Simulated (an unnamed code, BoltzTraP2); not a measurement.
# Band extrema and thermoelectric coefficients of WS2 (Tungstenite)

Aim: where do the bands of WS2 (Tungstenite) have their extrema, how heavy are electrons and holes, and what Seebeck coefficient follows?

Program: the unnamed code. Level of theory: DFT PBEsol+D4, scalar-relativistic, plane waves, PAW. Results are calculated unless marked as measured.

## Step 1: The starting structure

Symmetry: R3m, No. 160, trigonal system. Conventional cell: a = 3.158 Å, b = 3.158 Å, c = 18.490 Å, α = 90.00°, β = 90.00°, γ = 120.00°. Nearest to W lie 6 S at 2.39 to 2.42 Å. S has 3 W at 2.39 Å nearest. Nearest to S lie 3 W at 2.42 Å. Farther neighbours and most contacts between anions are not listed.

## Step 2: A first look on a coarse mesh

A cheap first run: it tells metal from semiconductor and sets the mesh and the occupations of what follows.

input.yaml reads:

```yaml
crystal:
  lattice:
    - [1.579, 0.911636, 6.163333]
    - [-1.579, 0.911636, 6.163333]
    - [0.0, -1.823272, 6.163333]
  atoms:
    - { symbol: W, position: [1.0, 0.0, 0.0] }
    - { symbol: S, position: [0.7503, 0.7503, 0.7503] }
    - { symbol: S, position: [0.581, 0.581, 0.581] }
kpoints:
  mp_grid: { grid: [6, 6, 6] }
hamiltonian:
  xc: pbesol
  dispersion: d4
scf:
  occupations: { method: gaussian, width: 0.1 }
output:
  forces: true
  stress: true
  eigenvalues: true
```

The run is started by

```console
$ dft run input.yaml --threads 2 --pin off --max-ram 5120MiB --backend cpu --events-out ev --progress --plain --runs-dir out
```

Numbers of over 12 decimals in the logs are rounded to 6 here.

The log of the run:

```text
basis.fft_grid_basis auto: the FFT boxes are laid along the combinations [[1, 0, -1], [0, 1, -1], [0, 0, 1]] of the cell's own vectors, 3.158, 3.158 and 6.427 Å long. The dense box has 24×24×45 points. Along the cell's own vectors, as sized, it would have 45×45×45, 3.52 times as many. Of the 6 symmetry operations that the crystal satisfies within crystal.symmetry.tolerance (time reversal apart; of a slab, those that  [...]
Engine: dft, x86_64-unknown-linux-gnu
Pseudopotentials: kind: paw
Pseudopotential: W, paw, valence charge 14, recommended cutoff 420 eV (normal), W.paw
Pseudopotential: S, paw, valence charge 6, recommended cutoff 420 eV (normal), S.paw
Functional definition: PBEsol
  exchange = pbesol_x
  correlation = pbesol_c
Crystal: 3 atoms, lattice volume = 53.232 Å³
Basis set: ecut = 420 eV, 1011 PW (Γ), FFT grids on a1−a3, a2−a3, a3, exchange–correlation on 48×48×90 points (8 copies of the dense FFT grid, shifted against one another)
Bands: 17, of which v1, the nominal top of the filled ones, is band 13 counted from 1 (12 counted from 0)
Symmetry: 6 space group operations
Space group: R3m (ITA 160), of the structure as read, at distance tolerance 3.8e-5 Å
k-points: 32 of 216 (time reversal used)
Non-local potential: W, projectors of the file, l = 0: 3, l = 1: 2, l = 2: 2, l = 3: 1
Non-local potential: S, projectors of the file, l = 0: 2, l = 1: 2, l = 2: 2
PAW form: soft (Blöchl's): semilocal exchange-correlation on the pseudo side does not see the compensation charge
PAW frozen core: W, regenerated for the run's functional, and the local potential with it (the file was generated under x = pbe(κ = 0.804, μ = 0.219515), c = pbe(β = 0.066725))
PAW frozen core: S, regenerated for the run's functional, and the local potential with it (the file was generated under x = pbe(κ = 0.804, μ = 0.219515), c = pbe(β = 0.066725))
PAW one-centre angular grid: W, 590 points (default); XC on 64 Gauss nodes
PAW one-centre angular grid: S, 110 points (default); XC on 64 Gauss nodes
Initial density: superposition of atomic densities (neutral atoms: chi_scale 0, normalization atom), corrected by the library's trained network
Initial wavefunctions: pseudopotential atomic-orbital guess
Functional: x = pbesol(κ = 0.804, μ = 0.123457), c = pbesol(β = 0.046)
SCF iter   1: F=—  HF=-12029.840760 eV  |F-HF|=—  |Δ(HF+E_count)|=         —  Δρ=8.36e-3  dr2=5.90e-2  ethr=1.77e-3  ⟨swp⟩=5.7  Hψ=3038  notcnv=0
preconditioner: auto → none  [insulator: Δε(μ)=0.975 eV  Ē_g=8.789 eV  σ=0.100 eV  W_gap=1.00  n_scr=16 (ndim 8)  ℏωp=21.6 eV  f_vac=0.015  D(μ)=0.00/eV (n_scr^D=0)  ε∞_Penn≈7.0]
SCF iter   2: F=—  HF=-12029.859645 eV  |F-HF|=—  |Δ(HF+E_count)|=   1.89e-2  Δρ=9.39e-3  dr2=1.63e-1  ethr=2.27e-4  ⟨swp⟩=2.6  Hψ=1166  notcnv=0  recentre
SCF iter   3: F=—  HF=-12029.833639 eV  |F-HF|=—  |Δ(HF+E_count)|=   2.60e-2  Δρ=3.62e-3  dr2=5.93e-3  ethr=2.27e-4  ⟨swp⟩=2.0  Hψ=893  notcnv=0
SCF iter   4: F=—  HF=-12029.834628 eV  |F-HF|=—  |Δ(HF+E_count)|=   9.89e-4  Δρ=1.03e-3  dr2=1.89e-4  ethr=2.28e-5  ⟨swp⟩=2.0  Hψ=813  notcnv=0
SCF iter   5: F=—  HF=-12029.834875 eV  |F-HF|=—  |Δ(HF+E_count)|=   2.47e-4  Δρ=2.57e-4  dr2=4.15e-5  ethr=7.28e-7  ⟨swp⟩=2.0  Hψ=784  notcnv=0
SCF iter   6: F=—  HF=-12029.834870 eV  |F-HF|=—  |Δ(HF+E_count)|=   5.57e-6  Δρ=1.21e-4  dr2=1.25e-5  ethr=1.59e-7  ⟨swp⟩=2.0  Hψ=788  notcnv=0
SCF iter   7: F=—  HF=-12029.834870 eV  |F-HF|=—  |Δ(HF+E_count)|=   2.42e-7  Δρ=4.62e-5  dr2=1.53e-6  ethr=4.79e-8  ⟨swp⟩=2.0  Hψ=698  notcnv=0
SCF iter   8: F=-12029.834870 eV  HF=-12029.834870 eV  |F-HF|=2.25e-9  |Δ(HF+E_count)|=   2.68e-7  Δρ=8.87e-6  dr2=3.86e-8  ethr=3.85e-10  ⟨swp⟩=4.1  Hψ=2438  notcnv=0
SCF 1 converged in 8 iterations: F = -12029.834870 eV  dr2 = 3.86e-8
  greatest PAW one-centre occupation: 1.000 electrons in one spin orbital (limit 2), on the W atom at site 0 (counted from 0), in its partial waves of l = 0
SCF converged after 8 iterations
Free energy (F): -12029.834870 eV
Harris-Foulkes:  -12029.834870 eV  (|F-HF|=2.25e-9)
Internal energy: -12029.834870 eV  (E = F + TS)
E sigma→0 (E₀):  -12029.834870 eV
Fermi energy:    12.134023 eV
--- Per-component energies (eV) ---
  E_band       = -189.009116
  E_kinetic    = 666.627001
  E_local      = -1759.427806  (includes V_loc(G=0)·N_el)
  E_nonlocal   = 60.350055
  E_hartree    = 697.908351
  E_xc         = -458.678468
  E_vxc        = -414.970378  (∫ρ·V_xc dr)
  E_paw        = -9604.509579  (= ΣΔE_a)
  E_vpaw       = -137.404002  (= ΣTr[D̂ρ^β])
  E_aug_tail   = -0.000066  (compensation charges beyond the density's cutoff)
  E_ewald      = -1631.679540
  E_disp       = -0.770509  (pairwise vdW)
  E_core_change = 0.345691  (= ΣΔE_core)
  E_smearing   = -0.000000  (= −TS)
  E_closure    = -0.000000  (closes the sum)
  Σ components = -12029.834870   (vs F -12029.834870, Δ=0.00e0)
--- Forces (eV/Å), atoms counted from 1 ---
  atom   1  W      0.00000000    -0.00000000    -0.59826820
  atom   2  S      0.00000000     0.00000000     0.25026549
  atom   3  S      0.00000000    -0.00000000     0.34814014
  max |Σ_I F_I| component: 1.37e-4 eV/Å
--- Stress (GPa, compression-positive) ---
       -3.160811       0.000000       0.000000
        0.000000      -3.160811       0.000000
        0.000000       0.000000      -2.147098
  P = ⅓ Tr σ = -2.8229 GPa (-28.229 kbar)
--- Band table (eV; the first three rows and the last of 32) ---
  k-point 0: bands = [... 9 lower, 9.3571, 9.3571, 10.0910, 10.4190, 13.8318, 13.8318, 14.1961, 14.1961]
  k-point 1: bands = [... 9 lower, 8.5183, 8.7576, 10.0898, 10.4224, 13.1503, 13.8303, 14.0155, 14.5729]
  k-point 2: bands = [... 9 lower, 7.8282, 9.3253, 9.4554, 9.7152, 13.3183, 13.6693, 14.9409, 15.3379]
  k-point 31: bands = [... 9 lower, 8.0835, 9.3895, 9.3895, 11.6563, 13.9476, 13.9476, 14.0346, 14.0346]
```

It took 0.6 s on 2 threads of AMD EPYC 9R45, shared host; peak memory 0.4 GiB; 1.1 s of CPU time.

This step gave:

```
free energy                         : -12029.8349 eV
pressure                            : -2.823 GPa
energy per atom                     : -4009.9450 eV
volume per atom                     : 17.74 Å³
VBM k                               : -0.5, -0.5, -0.5
CBM k                               : 0, 0.1667, -0.1667
gap on the ground-state mesh        : 0.9735 eV
direct gap on the ground-state mesh : 1.884 eV
```

Force by atom:

```csv
atom,x (eV/Å),y (eV/Å),z (eV/Å),size
W1,0.000,0.000,-0.598,0.598
S2,0.000,0.000,0.250,0.250
S3,0.000,0.000,0.348,0.348
```

The cell starts stretched (-2.8 GPa), and the mesh shows a gap of 0.97 eV.

## Step 3: Relaxing the structure

Gaps and masses hang on the geometry, which is therefore relaxed at this level first.

input.yaml, the sections that differ from step 2:

```yaml
kpoints:
  mp_grid: { grid: [12, 12, 12] }
scf:
  occupations: { method: gaussian, width: 0.02 }
output:
  forces: true
  stress: true
  eigenvalues: true
  write_density: true
  write_potential: true
  elf: true
  volumetric_format: npy
relax:
  adjacent_minimum: "off"
  f_tol: 0.005
  max_steps: 80
  cell: { stress_tol: 0.05 }
# crystal, hamiltonian: as in step 2
```

The log of the run:

```text
[...]
Crystal: 3 atoms, lattice volume = 53.232 Å³
Basis set: ecut = 420 eV, 1011 PW (Γ), FFT grids on a1−a2, a2, −a2+a3, exchange–correlation on 48×90×48 points (8 copies of the dense FFT grid, shifted against one another)
Bands: 17, of which v1, the nominal top of the filled ones, is band 13 counted from 1 (12 counted from 0)
Symmetry: 6 space group operations
[...]
k-points: 189 of 1728 (time reversal used)
[...]
SCF iter   1: F=—  HF=-12029.842309 eV  |F-HF|=—  |Δ(HF+E_count)|=         —  Δρ=8.31e-3  dr2=5.82e-2  ethr=1.77e-3  ⟨swp⟩=6.0  Hψ=19140  notcnv=0
[...]
SCF iter   8: F=-12029.836611 eV  HF=-12029.836611 eV  |F-HF|=6.80e-9  |Δ(HF+E_count)|=   2.51e-7  Δρ=8.89e-6  dr2=4.27e-8  ethr=3.85e-10  ⟨swp⟩=8.1  Hψ=23394  notcnv=0
SCF 1 converged in 8 iterations: F = -12029.836611 eV  dr2 = 4.27e-8
[...]
relax step   1: F+E_penalty+E_count = -12029.83661062 eV  Δ(F+E_penalty+E_count) = +0.000e0 eV  max|allowed force component| = 6.000e-1 eV/Å  Δτ_max = 0.0000 Å  P = -2.825 GPa  Ω = 53.232 Å³  (8 SCF iters, dr2 threshold 1.00e-7 eV, accepted)
Crystal: 3 atoms, lattice volume = 48.833 Å³
Basis set: ecut = 420 eV, 967 PW (Γ), FFT grids on a1−a2, a2, −a2+a3, exchange–correlation on 48×90×48 points (8 copies of the dense FFT grid, shifted against one another)
[...]
iter 1 solved again at ethr=2.69e-4 eV; its pass at ethr=3.10e-3 eV (dr2=6.98e-2 eV) is discarded
[...]
SCF iter   6: F=-12029.829648 eV  HF=-12029.829648 eV  |F-HF|=1.01e-8  |Δ(HF+E_count)|=   9.41e-8  Δρ=8.41e-6  dr2=3.22e-8  ethr=1.15e-9  ⟨swp⟩=11.0  Hψ=26017  notcnv=0
SCF 2 converged in 6 iterations: F = -12029.829648 eV  dr2 = 3.22e-8
relax step   2: F+E_penalty+E_count = -12029.82964758 eV  Δ(F+E_penalty+E_count) = +6.963e-3 eV  max|allowed force component| = 3.349e-1 eV/Å  Δτ_max = 0.0991 Å  P = +2.777 GPa  Ω = 48.833 Å³  energy of the carried Pulay correction = +7.341e-4 eV  (6 SCF iters, dr2 threshold 3.00e-7 eV, rejected (line search))
Crystal: 3 atoms, lattice volume = 51.420 Å³
Basis set: ecut = 420 eV, 999 PW (Γ), FFT grids on a1−a2, a2, −a2+a3, exchange–correlation on 48×90×48 points (8 copies of the dense FFT grid, shifted against one another)
[...]
SCF iter   9: F=-12029.858794 eV  HF=-12029.858794 eV  |F-HF|=2.18e-11  |Δ(HF+E_count)|=  2.33e-10  Δρ=2.03e-7  dr2=1.56e-11  ethr=1.00e-12  ⟨swp⟩=5.8  Hψ=18152  notcnv=0
SCF 3 converged in 9 iterations: F = -12029.858794 eV  dr2 = 1.56e-11
relax step   3: F+E_penalty+E_count = -12029.85879443 eV  Δ(F+E_penalty+E_count) = -2.218e-2 eV  max|allowed force component| = 1.110e-1 eV/Å  Δτ_max = 0.0397 Å  P = -0.643 GPa  Ω = 51.420 Å³  energy of the carried Pulay correction = +2.949e-4 eV  (9 SCF iters, accepted)
[...]
relax step   4: F+E_penalty+E_count = -12029.86106668 eV  Δ(F+E_penalty+E_count) = -2.272e-3 eV  max|allowed force component| = 3.105e-2 eV/Å  Δτ_max = 0.0246 Å  P = +0.074 GPa  Ω = 50.538 Å³  energy of the carried Pulay correction = +4.421e-4 eV  (6 SCF iters, dr2 threshold 3.00e-7 eV, accepted)
[...]
relax step   5: F+E_penalty+E_count = -12029.86110847 eV  Δ(F+E_penalty+E_count) = -4.179e-5 eV  max|allowed force component| = 2.784e-2 eV/Å  Δτ_max = 0.0050 Å  P = +0.167 GPa  Ω = 50.659 Å³  energy of the carried Pulay correction = +4.217e-4 eV  (6 SCF iters, accepted)
[...]
relax step   6: F+E_penalty+E_count = -12029.86114464 eV  Δ(F+E_penalty+E_count) = -3.617e-5 eV  max|allowed force component| = 5.180e-4 eV/Å  Δτ_max = 0.0014 Å  P = -0.004 GPa  Ω = 50.664 Å³  energy of the carried Pulay correction = +4.209e-4 eV  (6 SCF iters, dr2 threshold 1.43e-7 eV, accepted)
[...]
SCF iter   6: F=-12029.860753 eV  HF=-12029.860753 eV  |F-HF|=3.64e-12  |Δ(HF+E_count)|=  3.64e-12  Δρ=5.20e-8  dr2=1.94e-12  ethr=1.00e-12  ⟨swp⟩=5.0  Hψ=15056  notcnv=0
SCF 7 converged in 6 iterations: F = -12029.860753 eV  dr2 = 1.94e-12
relax step   7: F+E_penalty+E_count = -12029.86075319 eV  Δ(F+E_penalty+E_count) = +3.915e-4 eV  max|allowed force component| = 3.829e-4 eV/Å  Δτ_max = 0.0000 Å  P = -0.006 GPa  Ω = 50.664 Å³  stress off target by 1.35e-2 GPa  SCF on the basis re-selected at this cell (its energy is not comparable with the rows above)  (6 SCF iters)
basis re-selected at this cell: Δ(F+E_penalty+E_count) = +3.915e-4 eV, ΔP = -0.002 GPa vs the last step (what re-selecting the basis moved, of the pressure what is left beyond the Pulay correction that the steps carried, after the strain that the cell walked since its last selection, with what the two solves' SCF thresholds leave and, on support functions, any second-order correction that the steps lacked; it is no m [...]
SCF converged after 6 iterations
Free energy (F): -12029.860753 eV
[...]
Internal energy: -12029.860753 eV  (E = F + TS)
E sigma→0 (E₀):  -12029.860753 eV
Fermi energy:    13.014986 eV
[...]
--- Forces (eV/Å), atoms counted from 1 ---
  atom   1  W      0.00000000     0.00000000     0.00009046
  atom   2  S     -0.00000000     0.00000000    -0.00038295
  atom   3  S      0.00000000     0.00000000     0.00029245
  max |Σ_I F_I| component: 4.23e-8 eV/Å
--- Stress (GPa, compression-positive) ---
       -0.002177       0.000000       0.000000
        0.000000      -0.002177      -0.000000
        0.000000      -0.000000      -0.013533
  P = ⅓ Tr σ = -0.0060 GPa (-0.060 kbar)
--- Band table (eV; the first three rows and the last of 189) ---
  k-point 0: bands = [... 9 lower, 10.2243, 10.2243, 11.0784, 11.2367, 14.7283, 14.7283, 15.0982, 15.0982]
  k-point 1: bands = [... 9 lower, 9.7835, 10.0263, 11.0492, 11.3994, 14.6392, 14.7624, 14.9084, 15.0350]
  k-point 2: bands = [... 9 lower, 9.4366, 9.5711, 10.9694, 11.2484, 14.0186, 14.7619, 14.9518, 15.4409]
  k-point 188: bands = [... 9 lower, 8.9444, 10.2792, 10.2792, 12.6092, 14.8289, 14.8289, 14.9266, 14.9266]
--- Relaxed structure (6 steps of the walk, 5 accepted, 1 SCFs on fresh bases) ---
  F+E_penalty+E_count = -12029.86075319 eV   max|allowed force component| = 3.829e-4 eV/Å   (the final SCF, on the basis selected at the relaxed cell)
  cell:  # Å, volume = 50.6642 Å³
    - [1.565499, 0.903841, 5.967671]
    - [-1.565499, 0.903841, 5.967671]
    - [0, -1.807682, 5.967671]
  atoms:
    - { symbol: W, position: [0.999349, -0.000651425, -0.000651425] }
    - { symbol: S, position: [0.753583, 0.753583, 0.753583] }
    - { symbol: S, position: [0.578368, 0.578368, 0.578368] }
```

Run time: 20 s. Hardware: 2 threads; peak memory 0.57 GiB.

The steps of the relaxation:

```csv
step,energy less that of the first step (eV),largest force component (eV/Å),pressure (GPa),volume (Å³)
1,0.0000,0.6000,-2.83,53.23
2,0.0070,0.3349,2.78,48.83
3,-0.0222,0.1110,-0.64,51.42
4,-0.0245,0.0311,0.07,50.54
5,-0.0245,0.0278,0.17,50.66
6,-0.0245,0.0005,0.00,50.66
7*,-0.0241,0.0004,-0.01,50.66
```

Relaxation steps marked * repeat the geometry before them on a plane-wave basis chosen anew for their cell, so energy and pressure can jump there. Relaxation step 2 was tried and not accepted.

The run keeps the 6 symmetry operations that it works with, so distortions that break them were not tested.

```csv
"conventional cell, symmetrised",before,after,change
a (Å),3.158,3.131,-0.9 %
b (Å),3.158,3.131,-0.9 %
c (Å),18.490,17.903,-3.2 %
volume (Å³/atom),17.74,16.89,-4.8 %
```

The atoms that moved most (Å, as changes of fractional coordinates times the final cell):

```csv
atom,dx,dy,dz,length
S2,0.000,0.000,0.059,0.059
S3,0.000,0.000,-0.047,0.047
W1,0.000,0.000,-0.012,0.012
```

Final coordinates:

```xyz
3
Lattice="1.5655 0.9038 5.9677 -1.5655 0.9038 5.9677 0.0000 -1.8077 5.9677" Properties=species:S:1:pos:R:3 pbc="T T T"
W     1.5655    0.9038    5.9560
S     0.0000    0.0000   13.4914
S     0.0000    0.0000   10.3545
```

This step gave:

```
free energy                         : -12029.8608 eV
pressure                            : -0.005962 GPa
energy per atom                     : -4009.9536 eV
volume per atom                     : 16.89 Å³
gap on the ground-state mesh        : 0.8125 eV
direct gap on the ground-state mesh : 1.990 eV
```

Valence density in the ac plane of the conventional cell at fractional y = 0.000, with atoms of W and S within 0.2 Å of it. It is the smooth field of the valence electrons, not physical close to the nuclei.

Ten steps, logarithmic in the rise over the least value, from '_' (0.0 e/Å³) to '@' (4.6 e/Å³), each cell a mean:
```
@@@@@@##++========++**%%@@@@
++++======++++++++++======++
::::::--======++====----::::
..........::::::::::........
++++====--........::--==++++
++******++==--::--==++******
********++====--====++******
========++++++**++++========
++++++++++++++++++++++++++++
++******++==----====++******
********++--::::::==++******
======--::....__....::--====
........::::----::::::......
....::--==++++++++====--::..
::::----==++++++++++==--::::
------====++******++====----
------====++++**++++==------
::::----==++++**++++==--::::
....::----==++++++==--::....
______....::::::::::..______
____....::::----::::....____
::::----====++++++====--::::
****++++++++++++++++++++++**
@@@@@@%%**========++**%%@@@@
```
Columns run along a (3.1 Å), rows up along c (17.9 Å), edges of the conventional cell, whose origin can differ from the input's. Atoms in or near the plane, at fractional coordinates: W at (0.00, 0.00), S at (0.00, 0.75), S at (0.00, 0.58).

ELF in the ac plane of the conventional cell at fractional y = 0.000, with atoms of W and S within 0.2 Å of it. It is the smooth field of the valence electrons, not physical close to the nuclei.

Values, 24 rows by 14 columns, each cell a mean:
```
0.49 0.54 0.56 0.44 0.31 0.31 0.39 0.42 0.37 0.29 0.33 0.48 0.57 0.53
0.27 0.27 0.30 0.40 0.54 0.66 0.70 0.70 0.69 0.62 0.50 0.37 0.29 0.27
0.10 0.12 0.22 0.38 0.56 0.69 0.74 0.75 0.73 0.65 0.51 0.34 0.19 0.12
0.15 0.14 0.12 0.12 0.17 0.27 0.34 0.37 0.33 0.24 0.16 0.12 0.13 0.15
0.85 0.83 0.76 0.63 0.43 0.21 0.08 0.06 0.11 0.28 0.50 0.67 0.78 0.83
0.36 0.49 0.71 0.82 0.76 0.52 0.26 0.16 0.31 0.61 0.79 0.81 0.64 0.44
0.44 0.54 0.70 0.75 0.65 0.43 0.25 0.19 0.28 0.51 0.69 0.75 0.66 0.50
0.38 0.38 0.36 0.32 0.26 0.26 0.28 0.29 0.26 0.24 0.27 0.33 0.37 0.38
0.46 0.47 0.46 0.40 0.32 0.25 0.24 0.24 0.24 0.26 0.34 0.42 0.47 0.47
0.34 0.46 0.69 0.78 0.70 0.48 0.27 0.20 0.32 0.57 0.74 0.77 0.62 0.41
0.54 0.62 0.77 0.83 0.74 0.48 0.23 0.14 0.28 0.58 0.78 0.83 0.73 0.59
0.77 0.73 0.64 0.50 0.32 0.15 0.07 0.05 0.08 0.20 0.37 0.55 0.68 0.75
0.09 0.08 0.09 0.15 0.25 0.38 0.47 0.50 0.45 0.33 0.20 0.11 0.08 0.08
0.04 0.07 0.18 0.37 0.57 0.73 0.79 0.81 0.79 0.69 0.52 0.30 0.12 0.06
0.12 0.14 0.22 0.35 0.48 0.59 0.65 0.67 0.65 0.57 0.44 0.30 0.18 0.13
0.40 0.38 0.32 0.26 0.23 0.25 0.29 0.31 0.29 0.26 0.25 0.28 0.34 0.38
0.35 0.33 0.30 0.26 0.26 0.29 0.32 0.34 0.32 0.28 0.25 0.27 0.30 0.33
0.09 0.12 0.22 0.37 0.54 0.67 0.73 0.75 0.72 0.63 0.49 0.32 0.17 0.11
0.04 0.06 0.17 0.35 0.54 0.70 0.77 0.79 0.76 0.66 0.49 0.28 0.11 0.05
0.01 0.02 0.05 0.10 0.17 0.25 0.29 0.31 0.29 0.23 0.15 0.08 0.03 0.02
0.02 0.03 0.07 0.15 0.25 0.36 0.41 0.43 0.40 0.33 0.23 0.12 0.06 0.03
0.14 0.16 0.26 0.43 0.60 0.71 0.75 0.75 0.74 0.68 0.55 0.39 0.23 0.16
0.34 0.32 0.31 0.36 0.48 0.60 0.66 0.66 0.64 0.56 0.45 0.35 0.32 0.33
0.38 0.50 0.60 0.50 0.31 0.27 0.34 0.38 0.32 0.27 0.36 0.55 0.59 0.46
```
Columns run along a (3.1 Å), rows up along c (17.9 Å), edges of the conventional cell, whose origin can differ from the input's. Atoms in or near the plane, at fractional coordinates: W at (0.00, 0.00), S at (0.00, 0.75), S at (0.00, 0.58).

Electrostatic potential energy in the ac plane of the conventional cell at fractional y = 0.000, with atoms of W and S within 0.2 Å of it. With pseudopotentials it is smooth inside the atoms' cores, unlike the true potential.

Values in eV, 24 rows by 14 columns, each cell a mean:
```
-29 -28 -25 -16  -2   8  11  12  10   5  -6 -19 -27 -29
  4   5   7   9   9   8   7   6   7   9  10   9   6   4
 16  16  15  14  12  10   8   7   8  11  13  14  15  16
 16  16  16  16  16  16  15  15  15  16  16  16  16  16
  3   5   9  12  14  16  16  16  16  15  14  11   7   4
-19 -23 -23 -10   5  12  14  15  14  11   2 -15 -25 -22
-19 -19 -13  -2   7  10  10  10  10   9   5  -6 -16 -19
 10  10  10   8   5   0  -4  -5  -3   2   6   9  10  10
  6   7   8   8   6   2  -1  -2   0   4   7   8   8   7
-21 -22 -19  -6   6  11  12  12  12   9   3 -11 -21 -22
-20 -21 -18  -6   7  13  15  15  15  12   4 -10 -21 -21
  9  10  12  14  15  16  16  17  16  16  15  14  11  10
 16  16  16  16  16  15  15  14  15  15  16  16  16  16
 16  16  15  14  12   9   6   5   7  10  12  14  15  16
 15  15  14  13  10   8   6   5   6   9  11  13  14  15
 14  14  12   9   5   0  -4  -6  -3   2   7  10  13  14
 15  14  13  10   7   2  -1  -3  -1   4   8  11  13  14
 15  15  14  13  11   8   6   5   6   9  11  13  15  15
 16  16  15  14  12  10   8   7   8  11  13  14  15  16
 17  17  16  16  16  16  15  15  15  16  16  16  17  17
 17  17  16  16  16  15  14  14  15  15  16  16  16  17
 15  15  15  13  12   9   6   5   7  10  12  14  15  15
 -4  -2   2   6   9   9   8   8   9   9   8   5   1  -3
-30 -30 -29 -21  -5   7  11  12  10   4  -9 -24 -29 -30
```
Columns run along a (3.1 Å; values clipped at the 3rd and 97th percentile), rows up along c (17.9 Å), edges of the conventional cell, whose origin can differ from the input's. Atoms in or near the plane, at fractional coordinates: W at (0.00, 0.00), S at (0.00, 0.75), S at (0.00, 0.58).

(Part 1 of 3 ends here.)

[Launcher and loader lines and one remark on files are left out of these logs.]

[Logs are printed without paths, hosts, clocks, repeated set-up lines and the standing remarks that a program may print on its own settings, such as how far it seeks lower states.]

[Hosts, paths, dates, database ids (printed as entryN), source tags and the programs' standing remarks are cut or masked in the printed files.]
